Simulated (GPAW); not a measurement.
**GdIn: two couplings from three orders, and a test**

Can a spin model with two couplings foretell the energy of a further order of GdIn?

Calculated with GPAW 26.7.0; PBE with U = 6 eV on Gd f; plane waves with GPAW's PAW setups, scalar-relativistic.

## Step 1: The starting structure

The structure is tetragonal, space group P4/mmm (No. 123). Conventional cell: a = 3.830 Å, b = 3.830 Å, c = 3.640 Å, α = 90.00°, β = 90.00°, γ = 90.00°. Nearest to Gd lie 8 In at 3.26 Å and 2 Gd at 3.64 Å. Nearest to In lie 8 Gd at 3.26 Å and 2 In at 3.64 Å. Farther neighbours are not listed.

Structure file:

```cif
data_structure
_symmetry_space_group_name_H-M 'P4/mmm'
_symmetry_Int_Tables_number 123
_cell_length_a 3.8300
_cell_length_b 3.8300
_cell_length_c 3.6400
_cell_angle_alpha 90.000
_cell_angle_beta 90.000
_cell_angle_gamma 90.000
_cell_volume 53.39
loop_
_atom_site_label
_atom_site_type_symbol
_atom_site_symmetry_multiplicity
_atom_site_Wyckoff_symbol
_atom_site_fract_x
_atom_site_fract_y
_atom_site_fract_z
_atom_site_occupancy
Gd1 Gd 1 a 0.00000 0.00000 0.00000 1
In1 In 1 d 0.50000 0.50000 0.50000 1
```

## Step 2: The parallel order

All energies count from this run. A Hubbard U of customary size acts on the open shell; it was not fitted to this crystal.

order1.py

```python
import json
import numpy as np
from ase import Atoms
from ase.parallel import paropen, parprint
from gpaw import GPAW

atoms = Atoms(['Gd', 'In'],
    cell=[[3.83, 0.0, 0.0],
         [0.0, 3.83, 0.0],
         [0.0, 0.0, 3.64]],
    scaled_positions=[[0.0, 0.0, 0.0],
         [0.5, 0.5, 0.5]],
    pbc=True,
    magmoms=[7.0, 0.0])
atoms.calc = GPAW(mode={'name': 'pw', 'ecut': 700},
    xc='PBE',
    kpts={'size': (8, 8, 8), 'gamma': True},
    occupations={'name': 'fermi-dirac', 'width': 0.05},
    convergence={'density': 1e-05, 'energy': 1e-05},
    maxiter=200,
    setups={'Gd': ':f,6.0'},
    symmetry={'tolerance': 1e-4},
    txt='order1.txt')
e = atoms.get_potential_energy(force_consistent=True)
res = {'free_energy': e, 'energy_sigma0': atoms.get_potential_energy(), 'fermi_energy': atoms.calc.get_fermi_level()}
res['moments'] = atoms.get_magnetic_moments().tolist()
res['total'] = atoms.get_magnetic_moment()
parprint('site moments (muB):', np.round(res['moments'], 3))
parprint(f"total moment: {res['total']:.3f} muB")
parprint(f'free energy: {e:.6f} eV')
atoms.calc.write('order1.gpw')
with paropen('results.json', 'w') as f:
    json.dump(res, f)
```

On the command line:

```bash
$ OMP_NUM_THREADS=1 mpirun -n 4 gpaw python order1.py > order1.log
```

Log:

```text
site moments (muB): [ 7.038 -0.027]
total moment: 7.317 muB
free energy: -17.409119 eV

--- order1.txt ---
Input parameters:
  mode=PW(ecut=700),
  convergence={'density': 1e-05, 'energy': 1e-05},
  kpts=MonkhorstPack(size=(8, 8, 8), gamma=True),
  maxiter=200,
  occupations=Occupations(name='fermi-dirac', width=0.05),
  setups={'Gd': ':f,6.0'},
  symmetry=Symmetry(tolerance=0.0001),
  xc=XC(name='PBE')

[...]
|         10 |         1.071 |     1.000 |         9.134 |     0.730 |
[...]
|         20 |        12.004 |     0.000 |        13.279 |     0.000 |
|         21 |        12.319 |     0.000 |        13.340 |     0.000 |
|         22 |        12.667 |     0.000 |        13.721 |     0.000 |
|        ... |               |           |               |           |
|         26 |        19.587 |     0.000 |        19.916 |     0.000 |

No gap
No difference between direct/indirect transitions

[key lines of the parts left out:]
Free energy:     -17.409119
Converged in 15 steps
dipole moment: (-21.407644, -21.407644, -20.345646)  # |e|*Ang
Fermi level: 9.183
```

It took 60 s on 4 MPI ranks of Arm Neoverse V1, shared host; peak memory 1.1 GiB; 4 min of CPU time.

Spin moment in the augmentation sphere by atom:

| atom | spin moment in the augmentation sphere (μB) |
| --- | --- |
| Gd1 | 7.04 |
| In2 | -0.03 |

Read from the output:

```yaml
magnetization: 7.317 μB
final_state: ferromagnetic
```

After 15 cycles the largest moment stands at 7.04 μB.

## Step 3: The orders used for the fit

The other orders were run with the same settings, on meshes that hold the same points. Free energies (smearing 0.05 eV, its entropy term included) are divided by the number of Gd atoms; q is in fractions of the reciprocal vectors of the first run's cell.

| order | atoms | mesh | free energy (eV) | eV per Gd | largest moment (μB) |
| --- | --- | --- | --- | --- | --- |
| F + | 2 | 8×8×8 | -17.4091 | -17.4091 | 7.04 |
| AF q=(1/2,1/2,1/2) +- | 4 | 4×8×8 | -34.7972 | -17.3986 | 7.01 |
| AF q=(0,0,1/2) +- | 4 | 8×8×4 | -34.8590 | -17.4295 | 7.07 |

## Step 4: Counting neighbours

With E = −Σ J e_i·e_j over ordered pairs of unit vectors, turning a neighbour from parallel to opposed costs 2J a Gd atom. So an order lies 2 Σ n J over the parallel one, n being the opposed neighbours in each shell.

| shell | distance (Å) | neighbours | opposed in AF q=(1/2,1/2,0) +- | opposed in AF q=(1/2,1/2,1/2) +- | opposed in AF q=(0,1/2,0) +- | opposed in AF q=(0,0,1/2) +- |
| --- | --- | --- | --- | --- | --- | --- |
| J1 | 3.64 | 2 | 0 | 2 | 0 | 2 |
| J2 | 3.83 | 4 | 4 | 4 | 2 | 0 |
| J3 | 5.28 | 8 | 8 | 0 | 4 | 8 |

Only J1 and J2 are kept.

## Step 5: Solving

```
2 × 2 × J1 + 2 × 4 × J2 = +10.51 meV    (AF q=(1/2,1/2,1/2) +-)
2 × 2 × J1 = -20.40 meV    (AF q=(0,0,1/2) +-)
J1 = -5.10 meV
J2 = +3.86 meV
```

## Step 6: The test

The couplings now give the orders that were left out:

```
2 × 4 × (+3.86) = +30.88 meV    (AF q=(1/2,1/2,0) +-)
2 × 2 × (+3.86) = +15.44 meV    (AF q=(0,1/2,0) +-)
```

The runs themselves:

| order | atoms | mesh | free energy (eV) | eV per Gd | largest moment (μB) | over the parallel order (meV) | foretold (meV) |
| --- | --- | --- | --- | --- | --- | --- | --- |
| AF q=(1/2,1/2,0) +- | 4 | 4×8×8 | -34.8465 | -17.4233 | 7.07 | -14.15 | +30.88 |
| AF q=(0,1/2,0) +- | 4 | 8×4×8 | -34.8833 | -17.4416 | 7.08 | -32.52 | +15.44 |

## Step 7: One more shell

The miss asks for the next shell, which takes one more order into the fit.

```
2 × 2 × J1 + 2 × 4 × J2 = +10.51 meV    (AF q=(1/2,1/2,1/2) +-)
2 × 2 × J1 + 2 × 8 × J3 = -20.40 meV    (AF q=(0,0,1/2) +-)
2 × 4 × J2 + 2 × 8 × J3 = -14.15 meV    (AF q=(1/2,1/2,0) +-)
J1 = +0.53 meV
J2 = +1.05 meV
J3 = -1.41 meV
test: 2 × 2 × (+1.05) + 2 × 4 × (-1.41) = -7.1 meV, computed -32.5    (AF q=(0,1/2,0) +-)
```

## Step 8: Outcome

```json
{"J1 (Gd–Gd at 3.64 Å)": "-5.1 meV", "J2 (Gd–Gd at 3.83 Å)": "3.86 meV", "largest miss on the orders left out": "48 meV", "J1 with 3 shells": "0.53 meV", "J2 with 3 shells": "1.05 meV", "J3 with 3 shells": "-1.41 meV"}
```

What this shows: The model misses the 2 orders left out by 48 meV at most, 111 % of the span of the orders, so it fails: these couplings alone don't describe the crystal. With the next shell added the couplings are J1 = +0.53, J2 = +1.05 and J3 = -1.41 meV, and the miss on what is still left out is 25 meV (before: 48 meV), still too large. The first dropped shell that the test feels is J3 at 5.28 Å. The site moments spread by 1.0 % over the orders. In a metal couplings reach far, and the mesh was not tested. The couplings are effective ones: further shells with opposed neighbours are folded into them or show in the miss. No mean-field temperature is given: it needs a model that holds, an unfrustrated order and couplings in all three dimensions. 1 further start of the session is not used here: unfinished, off the typed pattern, on another mesh, or unable to test the next shell. The f shell is half filled, so the spin-only picture is fair.

[Logs and program files are shortened in this print: banners, set-up blocks, solver, clock and traceback lines can be left out without a mark of their own.]

[Logs are printed without paths, hosts, clocks, repeated set-up lines and the standing remarks that a program may print on its own settings, such as how far it seeks lower states.]

[Hosts, paths, dates, database ids (printed as entryN), source tags and the programs' standing remarks are cut or masked in the printed files.]

[Where a cell is said to come from a database of computed structures, the database is the Materials Project.]
